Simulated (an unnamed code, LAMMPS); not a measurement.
**Liquid 1,3,5-triphenylbenzene at 473 K (126 atoms): a short ab initio trajectory**

Wanted: a short trajectory of liquid 1,3,5-triphenylbenzene at 473 K (126 atoms) with its pair distributions.

Calculated with the unnamed code; Kohn-Sham DFT, PBE+D3(BJ), PAW (set soft_2), plane waves.

**Experiments to compare with.** Mo K-alpha wide-angle X-ray scattering in transmission on the liquid in a heated cell, with the C-H distance assigned from a maximum of the differential radial distribution function (“X-ray diffraction study of structure and molecular correlations in   liquid 1,3,5triphenylbenzene at 473 K”, 2019, arxiv:1908.02165): nearest C–H distance 1.1 Å at 473 K; nearest C–C distance 1.38 Å at 473 K.

This is a report of a sequence of runs, with most program output left out.

## Step 1: Starting point

The cell holds 126 atoms: 72 C and 54 H. Cell: a = 11.401 Å, b = 11.401 Å, c = 11.401 Å, α = 90.0°, β = 90.0°, γ = 90.0°. 3 1,3,5-triphenylbenzene placed at random, at 1.03 g/cm³; overlaps pushed apart, then 10 ps at 573 K with MMFF94 bonds, angles, torsions, charges and radii (Halgren, J. Comput. Chem. 17, 490 (1996)) in harmonic and 12-6 forms. Snapshot after 20 ps at 473 K and fixed volume.

What the set-up can't give: The network of contacts between molecules at the start is that of the classical potential that made the cell. The density was typed from a rule of thumb and may lie off the real one at this temperature. The Brillouin zone is sampled at Γ only, in a cell whose shortest periodic width is 11 Å.

## Step 2: Making the structure

A classical potential makes the cell.

This step: classical MD, MMFF94 bonds, angles, torsions, charges and radii (Halgren, J. Comput. Chem. 17, 490 (1996)) in harmonic and 12-6 forms (LAMMPS 22 Jul 2025 - Update 4).

Contents of in.lmp:

```
# liquid 1,3,5-triphenylbenzene
units real
atom_style full
boundary p p p
bond_style harmonic
angle_style harmonic
dihedral_style opls
improper_style harmonic
special_bonds lj 0 0 0.5 coul 0 0 0.75
read_data data.lmp
neigh_modify delay 0 every 1 check yes one 4000
comm_modify cutoff 12.0
timestep 0.5
thermo_style custom step time temp pe press density
thermo_modify norm yes
# push overlapping molecules apart
pair_style soft 2.6
pair_coeff * * 0.0
variable a equal ramp(1,60)
fix ad all adapt 1 pair soft a * * v_a
velocity all create 573 544821 mom yes dist gaussian
fix lim all nve/limit 0.03
fix lan all langevin 573 573 50 544822 zero yes
thermo 1000
run 3000 post no
unfix ad
pair_style lj/cut/coul/long 9.0
pair_modify mix arithmetic tail yes
pair_coeff 1 1 0.0678 3.5860   # C
pair_coeff 2 2 0.0216 2.5400   # H
kspace_style pppm 1.0e-4
thermo 100
minimize 1e-5 1e-3 300 3000
reset_timestep 0
# [... 14 lines left out ...]
compute msd all msd com yes
thermo 5000
fix md all nvt temp 473 473 100
run 20000 post no
print "== T473: mean square displacement over the hold $(c_msd[4]:%.2f) A^2"
unfix md
uncompute msd
write_dump all custom T473.dump id type xs ys zs modify sort id
```

Run with:

```console
lmp -in in.lmp -log none -nocite
```

The input also reads data.lmp (atoms, bonds and types; not printed here).

## Step 3: Single point at the start

The forces at the start show how far the geometry lies from a minimum of this functional.

Contents of input.yaml:

```yaml
crystal:
  lattice:
    - [11.40104, 0.0, 0.0]
    - [0.0, 11.40104, 0.0]
    - [0.0, 0.0, 11.40104]
  atoms:
    - { symbol: C, position: [0.97459, 0.31864, 0.01149] }
    - { symbol: C, position: [0.88563, 0.31642, 0.10159] }
    - { symbol: C, position: [0.81571, 0.40964, 0.12431] }
    - { symbol: C, position: [0.81681, 0.50394, 0.05938] }
    - { symbol: C, position: [0.89942, 0.50919, 0.96531] }
    - { symbol: C, position: [0.97478, 0.41367, 0.93942] }
    - { symbol: C, position: [0.0522, 0.41822, 0.83279] }
    - { symbol: C, position: [0.06594, 0.31987, 0.75254] }
    - { symbol: C, position: [0.13832, 0.33949, 0.66213] }
    - { symbol: C, position: [0.1501, 0.24837, 0.56907] }
    - { symbol: C, position: [0.05575, 0.23129, 0.48982] }
    - { symbol: C, position: [0.06083, 0.15864, 0.3977] }
    - { symbol: C, position: [0.16598, 0.10066, 0.38235] }
    - { symbol: C, position: [0.2624, 0.12143, 0.45626] }
    - { symbol: C, position: [0.25805, 0.19127, 0.55672] }
    - { symbol: C, position: [0.1832, 0.45335, 0.63643] }
    - { symbol: C, position: [0.17573, 0.53965, 0.7232] }
    - { symbol: C, position: [0.23951, 0.64576, 0.7087] }
    - { symbol: C, position: [0.34658, 0.65887, 0.66335] }
    - { symbol: C, position: [0.40123, 0.76682, 0.65042] }
    - { symbol: C, position: [0.33839, 0.8713, 0.66709] }
    - { symbol: C, position: [0.21609, 0.86164, 0.69714] }
    - { symbol: C, position: [0.17871, 0.75005, 0.71777] }
    - { symbol: C, position: [0.11646, 0.52077, 0.82186] }
    - { symbol: H, position: [0.02452, 0.24943, 0.98525] }
    - { symbol: H, position: [0.87631, 0.23706, 0.14979] }
    - { symbol: H, position: [0.75211, 0.398, 0.1991] }
    - { symbol: H, position: [0.7594, 0.57533, 0.07613] }
    - { symbol: H, position: [0.90797, 0.58241, 0.90389] }
    - { symbol: H, position: [0.00948, 0.24358, 0.75741] }
    - { symbol: H, position: [0.97444, 0.27992, 0.50541] }
    - { symbol: H, position: [0.97957, 0.14137, 0.34734] }
    [... 88 atom lines left out ...]
    - { symbol: H, position: [0.54216, 0.8897, 0.20587] }
    - { symbol: H, position: [0.64118, 0.05585, 0.19739] }
    - { symbol: H, position: [0.79765, 0.1108, 0.31404] }
    - { symbol: H, position: [0.86779, 0.97384, 0.47566] }
    - { symbol: H, position: [0.75756, 0.78232, 0.49508] }
    - { symbol: H, position: [0.70472, 0.605, 0.44716] }
kpoints:
  mp_grid: { grid: [1, 1, 1] }
hamiltonian:
  xc: pbe
  dispersion: d3bj
scf:
  occupations: { method: fixed }
output:
  forces: true
```

Run with:

```console
dft run input.yaml --threads 4 --pin off --max-ram 8192MiB --backend cpu --events-out ev --progress --plain --runs-dir out
```

The job ended after 6.2 s (4 threads of Arm Neoverse V2, shared host; peak memory 1.4 GiB).

Numbers from this run:

```
free energy            : -18925.5220 eV
free energy per atom   : -150.2026 eV/atom
SCF cycles             : 9
r.m.s. force component : 1.385 eV/Å
longest force          : 5.555 eV/Å
Fermi energy           : -0.1656 eV
```

The r.m.s. force component of 1.4 eV/Å sets the starting point.

Length of the force by element:

| element | coordination | atoms | mean length of the force (eV/Å) | spread | least | most |
| --- | --- | --- | --- | --- | --- | --- |
| C | all | 72 | 2.61 | 1.29 | 0.205 | 5.55 |
| H | all | 54 | 1.17 | 0.865 | 0.245 | 5.16 |

## Step 4: Dynamics at 473 K

A Nosé–Hoover thermostat steers the temperature while disturbing the dynamics little. The time step is 0.5 fs, short enough for the stretching of bonds to hydrogen.

Changes to input.yaml since step 3:

```diff
@@ -16 +16,8 @@
   forces: true
+md:
+  timestep: 0.5
+  n_steps: 432
+  ensemble: nvt_nose_hoover
+  temperature: 473
+  initial_velocities: maxwell_boltzmann
+  seed: 6969
```

It took 29 min on 4 threads; peak memory 1.4 GiB.

The program notes that it switched symmetry off.

Rows from the run:

| time (fs) | T (K) | potential (meV/atom) | conserved (meV/atom) |
| --- | --- | --- | --- |
| 0.0 | 473 | 0.0 | 0.00 |
| 14.5 | 492 | -2.4 | -0.03 |
| 29.0 | 525 | -7.0 | -0.03 |
| 43.0 | 524 | -7.2 | -0.04 |
| 57.5 | 446 | 2.4 | -0.04 |
| 72.0 | 432 | 3.7 | 0.00 |
| 86.5 | 460 | -0.4 | -0.06 |
| 101.0 | 469 | -2.1 | -0.03 |
| 115.0 | 490 | -5.4 | -0.03 |
| 129.5 | 456 | -2.0 | -0.04 |
| 144.0 | 496 | -8.1 | -0.03 |
| 158.5 | 465 | -5.5 | -0.04 |
| 173.0 | 442 | -4.2 | -0.06 |
| 187.0 | 421 | -3.2 | -0.06 |
| 201.5 | 427 | -5.6 | -0.06 |
| 216.0 | 439 | -8.7 | -0.09 |

Mean square displacement from the first frame to the last: C 0.30 Å², H 0.70 Å².

Mean square displacement against time lag:

| time lag (fs) | C (Å²) | H (Å²) |
| --- | --- | --- |
| 0.5 | 2.5e-5 | 3.0e-4 |
| 4.5 | 0.00191 | 0.0198 |
| 9.0 | 0.00637 | 0.0542 |
| 13.5 | 0.0113 | 0.0899 |
| 22.5 | 0.0192 | 0.103 |
| 27.0 | 0.0233 | 0.0994 |
| 31.5 | 0.0279 | 0.0955 |
| 36.0 | 0.0326 | 0.108 |
| 40.5 | 0.0372 | 0.126 |
| 45.0 | 0.0422 | 0.144 |
| 49.5 | 0.0478 | 0.165 |
| 58.5 | 0.0591 | 0.195 |
| 63.0 | 0.0648 | 0.208 |
| 67.5 | 0.0711 | 0.223 |
| 72.0 | 0.0782 | 0.238 |
| 76.5 | 0.0856 | 0.247 |
| 81.0 | 0.0924 | 0.260 |
| 85.5 | 0.0984 | 0.271 |
| 94.5 | 0.109 | 0.313 |
| 99.0 | 0.115 | 0.335 |
| 103.5 | 0.121 | 0.356 |
| 108.0 | 0.128 | 0.367 |

The drift taken off is the plain mean over atoms, not the centre of mass, so with hydrogen in the cell the heavy atoms' values at short lags are too large.

Over the second half of 216 fs the temperature averages 464 K with swings of 28 K r.m.s. The conserved energy stays within 0.11 meV/atom, peak to peak. From first frame to last H has the largest mean square displacement, 0.70 Å² at the end; the farthest move is 1.83 Å. The run spans 0.22 ps, too short for its means to be equilibrium values.

## Step 5: Local order late in the run

The g(r) is a mean over the second half; what follows it is taken at the last frame.

Bonds before and after, by the cutoffs listed below:

| pair | bonds before | bonds after | mean before (Å) | mean after (Å) | spread before (Å) | spread after (Å) |
| --- | --- | --- | --- | --- | --- | --- |
| C-C | 81 | 81 | 1.398 | 1.424 | 0.046 | 0.040 |
| C-H | 54 | 54 | 1.087 | 1.092 | 0.036 | 0.035 |

Density 1.03 g/cm³, 11.76 Å³ an atom.

Mean of 14 frames. g(r), total and by pair (bins of 0.1 Å):

| r (Å) | total | C-C | C-H | H-H |
| --- | --- | --- | --- | --- |
| 0.85 | 0.00 | 0.00 | 0.00 | 0.00 |
| 0.95 | 0.02 | 0.00 | 0.05 | 0.00 |
| 1.05 | 3.99 | 0.00 | 8.14 | 0.00 |
| 1.15 | 2.66 | 0.00 | 5.43 | 0.00 |
| 1.25 | 0.05 | 0.02 | 0.09 | 0.00 |
| 1.35 | 2.68 | 8.21 | 0.00 | 0.00 |
| 1.45 | 3.14 | 9.61 | 0.00 | 0.00 |
| 1.55 | 0.23 | 0.67 | 0.00 | 0.07 |
| 1.65 | 0.01 | 0.00 | 0.00 | 0.07 |
| 1.75 | 0.01 | 0.00 | 0.00 | 0.06 |
| 1.85 | 0.03 | 0.00 | 0.00 | 0.15 |
| 1.95 | 0.09 | 0.00 | 0.07 | 0.32 |
| 2.05 | 0.78 | 0.00 | 1.34 | 0.67 |
| 2.15 | 1.93 | 0.00 | 3.65 | 0.79 |
| 2.25 | 1.14 | 0.06 | 1.81 | 1.27 |
| 2.35 | 0.96 | 1.67 | 0.19 | 1.74 |
| 2.45 | 1.96 | 4.52 | 0.14 | 2.27 |
| 2.55 | 1.20 | 1.71 | 0.54 | 2.06 |
| 2.65 | 0.79 | 0.30 | 0.85 | 1.48 |
| 2.75 | 0.90 | 0.87 | 0.88 | 1.01 |
| 2.85 | 0.94 | 1.06 | 0.93 | 0.75 |
| 2.95 | 0.62 | 0.43 | 0.72 | 0.72 |
| 3.05 | 0.55 | 0.28 | 0.65 | 0.72 |
| 3.15 | 0.47 | 0.19 | 0.60 | 0.64 |
| 3.25 | 0.56 | 0.12 | 0.83 | 0.64 |
| 3.35 | 1.02 | 0.13 | 1.77 | 0.57 |
| 3.45 | 1.12 | 0.22 | 1.92 | 0.58 |
| 3.55 | 0.76 | 0.49 | 0.96 | 0.70 |
| 3.65 | 0.77 | 0.83 | 0.72 | 0.80 |
| 3.75 | 1.08 | 1.43 | 1.00 | 0.70 |
| 3.85 | 1.30 | 1.23 | 1.55 | 0.78 |
| 3.95 | 1.14 | 0.86 | 1.46 | 0.81 |
| 4.05 | 0.96 | 0.69 | 1.19 | 0.86 |
| 4.15 | 0.94 | 0.70 | 0.98 | 1.23 |
| 4.25 | 1.10 | 1.09 | 0.86 | 1.73 |
| 4.35 | 1.19 | 1.26 | 0.88 | 1.91 |
| 4.45 | 1.04 | 1.11 | 0.87 | 1.37 |
| 4.55 | 0.99 | 0.91 | 0.99 | 1.13 |
| 4.65 | 0.97 | 0.80 | 1.06 | 1.01 |
| 4.75 | 1.01 | 0.92 | 1.13 | 0.85 |
| 4.85 | 1.12 | 1.15 | 1.16 | 0.94 |
| 4.95 | 1.16 | 1.34 | 1.08 | 1.06 |
| 5.05 | 1.12 | 1.27 | 1.08 | 0.94 |
| 5.15 | 1.04 | 1.21 | 1.02 | 0.82 |

Bonds by pair of elements; cutoffs follow the first minimum of g(r), held within bounds set by covalent radii, and pairs that aren't listed don't count as bonded:

| pair A-B | cutoff (Å) | bonds | mean length (Å) | spread (Å) | shortest (Å) | B about A | A about B |
| --- | --- | --- | --- | --- | --- | --- | --- |
| C-C | 1.85 | 81 | 1.42 | 0.04 | 1.34 | 2.25 | 2.25 |
| C-H | 1.34 | 54 | 1.09 | 0.035 | 1.01 | 0.75 | 1 |

How many atoms have how many bonded neighbours:

| element | mean | 1 | 3 |
| --- | --- | --- | --- |
| C | 3 | 0 | 72 |
| H | 1 | 54 | 0 |

Bond angles, per cent of each kind in bins of 5°:

| angle (°) | C-C-H | C-C-C |
| --- | --- | --- |
| 105–110 | 4.6 | 0.0 |
| 110–115 | 18.5 | 5.6 |
| 115–120 | 34.3 | 38.9 |
| 120–125 | 25.9 | 50.9 |
| 125–130 | 14.8 | 4.6 |
| 130–135 | 1.8 | 0.0 |

Bond angles (no mean is given where the spread exceeds 20°):

| angle | count | mean (°) | spread (°) |
| --- | --- | --- | --- |
| C-C-H | 108 | 119 | 5.4 |
| C-C-C | 108 | 120 | 3.3 |

Rings of the network by King's shortest-path rule, up to 12 atoms, one path for each pair of neighbours; H, halogens, alkali and alkaline-earth atoms are left out, and the last column divides by all other atoms, bonded or not:

| ring size (atoms) | rings | per network atom |
| --- | --- | --- |
| 6 | 12 | 0.167 |

For some of the pairs, g(r) has its first main peak near 1.4 Å (C-C), 1.1 Å (C-H) and 2.5 Å (H-H). Counting bonds as in the table, all C atoms have 3 and all H atoms have 1 bonded neighbour. The C-C-H angle averages 119° with a spread of 5°. All rings counted have 6 atoms.

(Part 1 of 2 ends here.)

[Logs are printed without paths, hosts, clocks, repeated set-up lines and the standing remarks that a program may print on its own settings, such as how far it seeks lower states.]

[Hosts, paths, dates, database ids (printed as entryN), source tags and the programs' standing remarks are cut or masked in the printed files.]

[The MMFF94 radii named for the starting cell were scaled by 0.96; in molecules described by MMFF94, hydrogen bound to N, O or S took a small fixed 12-6 site in their place.]
